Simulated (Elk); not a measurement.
# Collinear magnetic orders of GdZn with Elk

Does GdZn prefer parallel or opposed moments, or none?

Main program and level: Elk 11.2.3 (patched build); PBE with U = 6.00 eV on Gd f; all-electron APW+lo, Dirac cores, scalar-relativistic bands.

The database entry behind the starting cell differs from later determinations by our own check (about 0.4 % long), so it need not match the best structure at ambient conditions.

## Step 1: The starting structure

The structure is cubic, space group Pm-3m (No. 221). Conventional cell: a = 3.618 Å, b = 3.618 Å, c = 3.618 Å, α = 90.00°, β = 90.00°, γ = 90.00°. Nearest to Gd lie 8 Zn at 3.13 Å. Nearest to Zn lie 8 Gd at 3.13 Å. Farther neighbours are not listed.

## Step 2: Order 1, typed as ferro +

The parallel start comes first: it fits the smallest cell, keeps the most symmetry and shows whether parallel moments form. A Hubbard term is added for the open shell, at a value in common use.

The last three numbers of an atom's line are a seed field in its sphere. It points against the wanted moment and shrinks by the factor reducebf each loop.

Input file elk.in:

```
tasks
  0
  33
  73

xctype
  20

rgkmax
  7.0

nempty
  12

swidth
  0.001837

reducebf
  0.6

epsengy
  1e-05

maxscl
  100

lmaxi
  3

lmaxo
  10

lmaxapw
  10

spinpol
  .true.

sppath
  './'

avec
  6.83702911890 0.00000000000 0.00000000000
  0.00000000000 6.83702911890 0.00000000000
  0.00000000000 0.00000000000 6.83702911890

atoms
  2
  'Gd.in'
  1
  0.0000000000 0.0000000000 0.0000000000   0.000000 0.000000 -0.500000
  'Zn.in'
  1
  0.5000000000 0.5000000000 0.5000000000   0.000000 0.000000 0.000000

ngridk
  8 8 8

dft+u
  1 1
  1 3 0.220496 0.000000

plot3d
  0 0 0
  1 0 0
  0 1 0
  0 0 1
  19 19 19
```

The run is started by

```sh
$ OMP_NUM_THREADS=8 elk
```

Numbers of over 12 decimals in the logs are rounded to 6 here.

Log:

```text
Warning(linengy): could not find 1 linearisation energies in s.c. loop 7
Warning(linengy): could not find 1 linearisation energies in s.c. loop 10
Warning(linengy): could not find 1 linearisation energies in s.c. loop 11

--- INFO.OUT ---
┌─────────────────────────┐
│ Elk code version 11.2.3 │
└─────────────────────────┘

All units are atomic (Hartree, Bohr, etc.)

┌─────────────────────────────────────────────────┐
│ Ground-state run starting from atomic densities │
└─────────────────────────────────────────────────┘

Lattice vectors :
   6.837029119       0.000000000       0.000000000
   0.000000000       6.837029119       0.000000000
   0.000000000       0.000000000       6.837029119

Reciprocal lattice vectors :
  0.9189934982       0.000000000       0.000000000
   0.000000000      0.9189934982       0.000000000
   0.000000000       0.000000000      0.9189934982

Unit cell volume      :    319.5967017
Brillouin zone volume :   0.7761350856

Muffin-tin inner radius fraction :   0.1000000000E-01

Nuclei treated as point charges

Species : 1 (Gd)
 parameters loaded from : Gd.in
 name : gadolinium
 nuclear charge    :   -64.00000000
 electronic charge :    64.00000000
 atomic mass :    286649.2145
 muffin-tin radius :    2.800000000
 number of radial points in muffin-tin :   1393
 inner part over the whole radius :   0.9992705866E-02
 number on inner part of muffin-tin    :    998
 approximate nuclear radius :   0.9600684756E-04
 number of mesh points to nuclear radius :    511
 atomic positions (lattice), magnetic fields (Cartesian) :
  1 :   0.00000000  0.00000000  0.00000000    0.00000000  0.00000000 -0.50000000

Species : 2 (Zn)
 parameters loaded from : Zn.in
 name : zinc
 nuclear charge    :   -30.00000000
 electronic charge :    30.00000000
 atomic mass :    119233.3130
 muffin-tin radius :    2.400000000
 number of radial points in muffin-tin :    993
 inner part over the whole radius :   0.9843840322E-02
 number on inner part of muffin-tin    :    701
 approximate nuclear radius :   0.7484757725E-04
 number of mesh points to nuclear radius :    337
 atomic positions (lattice), magnetic fields (Cartesian) :
  1 :   0.50000000  0.50000000  0.50000000    0.00000000  0.00000000  0.00000000

Total number of atoms per unit cell :    2
Total muffin-tin volume :    149.8581584
 ratio of muffin-tin to unit cell volume :   0.4688977000

Spin treatment :
 spin-polarised
 global magnetic field (Cartesian) :    0.000000000       0.000000000       0.000000000
 collinear magnetisation in z-direction

Number of Bravais lattice symmetries :   48
Number of crystal symmetries         :   48
Crystal has inversion symmetry
Real symmetric eigensolver will be used

k-point grid :      8     8     8
k-point offset :    0.000000000       0.000000000       0.000000000
k-point set is reduced with full crystal symmetry group
Total number of k-points :       35

Muffin-tin radius times maximum |G+k| :    7.000000000
 using average radius
Maximum |G+k| for APW functions       :    2.692307692
Maximum (1/2)|G+k|²                   :    3.624260355
Maximum |G| for potential and density :    12.00000000
Constant for pseudocharge density :    8
 order of it for each species :   15  15
 order of it for pair densities of each species (exact exchange by exxq0 0: 19) :   11   8
Radial integration step length :    1

G-vector grid sizes :     27    27    27
Number of G-vectors :     9315

Maximum angular momentum used for
 APW functions            :   10
 outer part of muffin-tin :   10
 inner part of muffin-tin :    3

Total nuclear charge    :   -94.00000000
Total core charge       :    58.00000000
Total valence charge    :    36.00000000
Total excess charge     :    0.000000000
Total electronic charge :    94.00000000

Effective Wigner radius, rₛ :   0.9328144720

Number of empty states         :     24
Total number of valence states :     86
Total number of core states    :     58

Third-order local-orbitals added for an l without core states : T
Total number of local-orbitals :     56

Exchange-correlation functional :     20     0     0
 Perdew-Burke-Ernzerhof, Phys. Rev. Lett. 77, 3865 (1996)
 gradient requirement :    1
 generalised gradient approximation (GGA)

DFT+U calculation
 fully localised limit (FLL)
 see Phys. Rev. B 52, R5467 (1995)
 species : 1 (Gd), l = 3, U =   0.22049600, J =   0.00000000

Smearing type :    3
 Fermi-Dirac
Smearing width :   0.1837000000E-02
Effective electronic temperature (K) :    580.0787206

Mixing type :    3
 Broyden mixing, J. Phys. A: Math. Gen. 17, L317 (1984)

Kohn-Sham potential initialised from atomic data

┌──────────────────────────────┐
│ Self-consistent loop started │
└──────────────────────────────┘

┌─────────────────┐
│ Loop number : 1 │
└─────────────────┘

Energies :
 Fermi                       :     0.122301
 sum of occupied eigenvalues :     -7984.2851763800
 electron kinetic            :      14139.760489097
 core electron kinetic       :      13704.823649655
 Coulomb                     :     -26894.134489336
 Coulomb potential           :     -21665.004284071
 nuclear-nuclear             :     -1261.8472171467
 electron-nuclear            :     -29626.645580402
 Hartree                     :      3994.3583082130
 Madelung                    :     -16061.632347300
 xc potential                :     -458.52831163590
 xc effective B-field        :    -0.525389
 external B-field            :      0.000000
 exchange                    :     -317.56845938619
 correlation                 :     -5.108599
 DFT+U                       :     0.772558
 electron entropic           :    -0.28992197923118E-02
 total energy                :     -13076.281399572
 (external B-field energy excluded from total)

Density of states at Fermi energy :    237.8896732
 (states/Hartree/unit cell)

Estimated indirect band gap :   0.6306281754E-03
 from k-point 21 to k-point 12
Estimated direct band gap   :   0.1634210040E-02
 at k-point 26

Charges :
 core                        :    58.00000000
 valence                     :    36.00000000
 interstitial                :    2.855586818
 muffin-tins (core leakage)
  species : 1 (Gd)
   atom 1                    :    62.50449687     (  0.9827354518E-05)
  species : 2 (Zn)
   atom 1                    :    28.63991632     (  0.8487398378E-04)
 total in muffin-tins        :    91.14441318
 total calculated charge     :    93.99990420
 total charge                :    94.00000000
 error                       :   0.9579866742E-04

Moments :
 interstitial                :   0.8215365085E-01
 muffin-tins
  species : 1 (Gd)
   atom 1                    :    6.250495074
  species : 2 (Zn)
   atom 1                    :  -0.1371639031E-01
 total in muffin-tins        :    6.236778684
 total moment                :    6.318932335

┌─────────────────┐
│ Loop number : 2 │
└─────────────────┘

Energies :
 Fermi                       :     0.141034
 sum of occupied eigenvalues :     -7984.6934179051
 electron kinetic            :      14126.782274484
 core electron kinetic       :      13705.945697853
 Coulomb                     :     -26881.719555370
 Coulomb potential           :     -21689.738810107
 nuclear-nuclear             :     -1261.8472171467
 electron-nuclear            :     -29577.088017506
 Hartree                     :      3957.2156792831
 Madelung                    :     -16036.850150316
 xc potential                :     -421.14792890172
 xc effective B-field        :    -0.693161
 external B-field            :      0.000000
 exchange                    :     -316.64488012862
 correlation                 :     -5.090716
 DFT+U                       :     0.764014
 electron entropic           :    -0.51355684215621E-03
 total energy                :     -13075.909376401
 (external B-field energy excluded from total)

Density of states at Fermi energy :    44.91710838
 (states/Hartree/unit cell)

Estimated indirect band gap :   0.1174573025E-02
 from k-point 15 to k-point 26
Estimated direct band gap   :   0.5458175267E-02
 at k-point 15

Charges :
 core                        :    58.00000000
 valence                     :    36.00000000
 interstitial                :    3.228433071
 muffin-tins (core leakage)
  species : 1 (Gd)
   atom 1                    :    62.00017987     (  0.9885246584E-05)
  species : 2 (Zn)
   atom 1                    :    28.77138706     (  0.8467590286E-04)
 total in muffin-tins        :    90.77156693
 total calculated charge     :    93.99990566
 total charge                :    94.00000000
 error                       :   0.9434310621E-04

Moments :
 interstitial                :   0.2409699589
 muffin-tins
  species : 1 (Gd)
   atom 1                    :    7.226688809
  species : 2 (Zn)
   atom 1                    :   0.1577956078E-01
 total in muffin-tins        :    7.242468370
 total moment                :    7.483438328

RMS change in Kohn-Sham potential (target) :    2.950562267     (  0.1000000000E-05)
Absolute change in total energy (target)   :   0.3720231703     (  0.1000000000E-04)

[... loops 3 to 38 left out ...]

┌──────────────────┐
│ Loop number : 39 │
└──────────────────┘

Energies :
 Fermi                       :     0.234339
 sum of occupied eigenvalues :     -7978.4277644468
 electron kinetic            :      14129.578574522
 core electron kinetic       :      13705.349005603
 Coulomb                     :     -26884.984822704
 Coulomb potential           :     -21687.579440368
 nuclear-nuclear             :     -1261.8472171467
 electron-nuclear            :     -29585.768178075
 Hartree                     :      3962.6305725182
 Madelung                    :     -16041.195102520
 xc potential                :     -419.72038418552
 xc effective B-field        :    -0.706514
 external B-field            :      0.000000
 exchange                    :     -316.93977300914
 correlation                 :     -5.091493
 DFT+U                       :     0.764760
 electron entropic           :    -0.51427095835110E-03
 total energy                :     -13076.673268886
 (external B-field energy excluded from total)

Density of states at Fermi energy :    47.59819421
 (states/Hartree/unit cell)

Estimated indirect band gap :   0.6064643189E-03
 from k-point 18 to k-point 11
Estimated direct band gap   :   0.4092404547E-02
 at k-point 25

Charges :
 core                        :    58.00000000
 valence                     :    36.00000000
 interstitial                :    3.102996499
 muffin-tins (core leakage)
  species : 1 (Gd)
   atom 1                    :    61.99740777     (  0.9659455117E-05)
  species : 2 (Zn)
   atom 1                    :    28.89959573     (  0.8008050513E-04)
 total in muffin-tins        :    90.89700350
 total calculated charge     :    93.99991062
 total charge                :    94.00000000
 error                       :   0.8937900991E-04

Moments :
 interstitial                :  -0.3734847078
 muffin-tins
  species : 1 (Gd)
   atom 1                    :   -7.342235406
  species : 2 (Zn)
   atom 1                    :  -0.2443834322E-01
 total in muffin-tins        :   -7.366673750
 total moment                :   -7.740158458

RMS change in Kohn-Sham potential (target) :   0.1085115775E-07 (  0.1000000000E-05)
Absolute change in total energy (target)   :   0.2630094968E-05 (  0.1000000000E-04)

Convergence targets achieved

┌──────────────────┐
│ Loop number : 40 │
└──────────────────┘

Energies :
 Fermi                       :     0.234339
 sum of occupied eigenvalues :     -7978.4277647367
 electron kinetic            :      14129.578574354
 core electron kinetic       :      13705.349005292
 Coulomb                     :     -26884.984822860
 Coulomb potential           :     -21687.579440683
 nuclear-nuclear             :     -1261.8472171467
 electron-nuclear            :     -29585.768178044
 Hartree                     :      3962.6305723307
 Madelung                    :     -16041.195102518
 xc potential                :     -419.72038403376
 xc effective B-field        :    -0.706514
 external B-field            :      0.000000
 exchange                    :     -316.93977297421
 correlation                 :     -5.091493
 DFT+U                       :     0.764760
 electron entropic           :    -0.51427057519399E-03
 total energy                :     -13076.673269182
 (external B-field energy excluded from total)

Density of states at Fermi energy :    47.59811824
 (states/Hartree/unit cell)

Estimated indirect band gap :   0.6064543179E-03
 from k-point 18 to k-point 11
Estimated direct band gap   :   0.4092464134E-02
 at k-point 25

Charges :
 core                        :    58.00000000
 valence                     :    36.00000000
 interstitial                :    3.102996563
 muffin-tins (core leakage)
  species : 1 (Gd)
   atom 1                    :    61.99740771     (  0.9659453944E-05)
  species : 2 (Zn)
   atom 1                    :    28.89959573     (  0.8008050408E-04)
 total in muffin-tins        :    90.89700344
 total calculated charge     :    93.99991062
 total charge                :    94.00000000
 error                       :   0.8937900765E-04

Moments :
 interstitial                :  -0.3734839440
 muffin-tins
  species : 1 (Gd)
   atom 1                    :   -7.342234716
  species : 2 (Zn)
   atom 1                    :  -0.2443831140E-01
 total in muffin-tins        :   -7.366673028
 total moment                :   -7.740156972

┌──────────────────────────────┐
│ Self-consistent loop stopped │
└──────────────────────────────┘

Wrote STATE.OUT
```

Wall time 7.3 min (8 threads of Intel Xeon at 2.70GHz, shared host); peak memory 1.1 GiB; 49 min of CPU time.

Numbers from this step:

```yaml
density_of_states_at_the_fermi_level: 1.749 states/eV/cell
moment_between_the_spheres: -0.3735 μB
magnetization: -7.740 μB
final_state: ferromagnetic
largest_moment: 7.342 μB
```

The seeded moments ended reversed as a whole, which leaves the pattern as it was.

After 40 cycles the largest moment stands at 7.34 μB.

(Continued in part 2 of 2.)

[Logs and program files are shortened in this print: banners, set-up blocks, solver, clock and traceback lines can be left out without a mark of their own.]

[Logs are printed without paths, hosts, clocks, repeated set-up lines and the standing remarks that a program may print on its own settings, such as how far it seeks lower states.]

[Hosts, paths, dates, database ids (printed as entryN), source tags and the programs' standing remarks are cut or masked in the printed files.]

[Where a cell is said to come from a database of computed structures, the database is the Materials Project.]
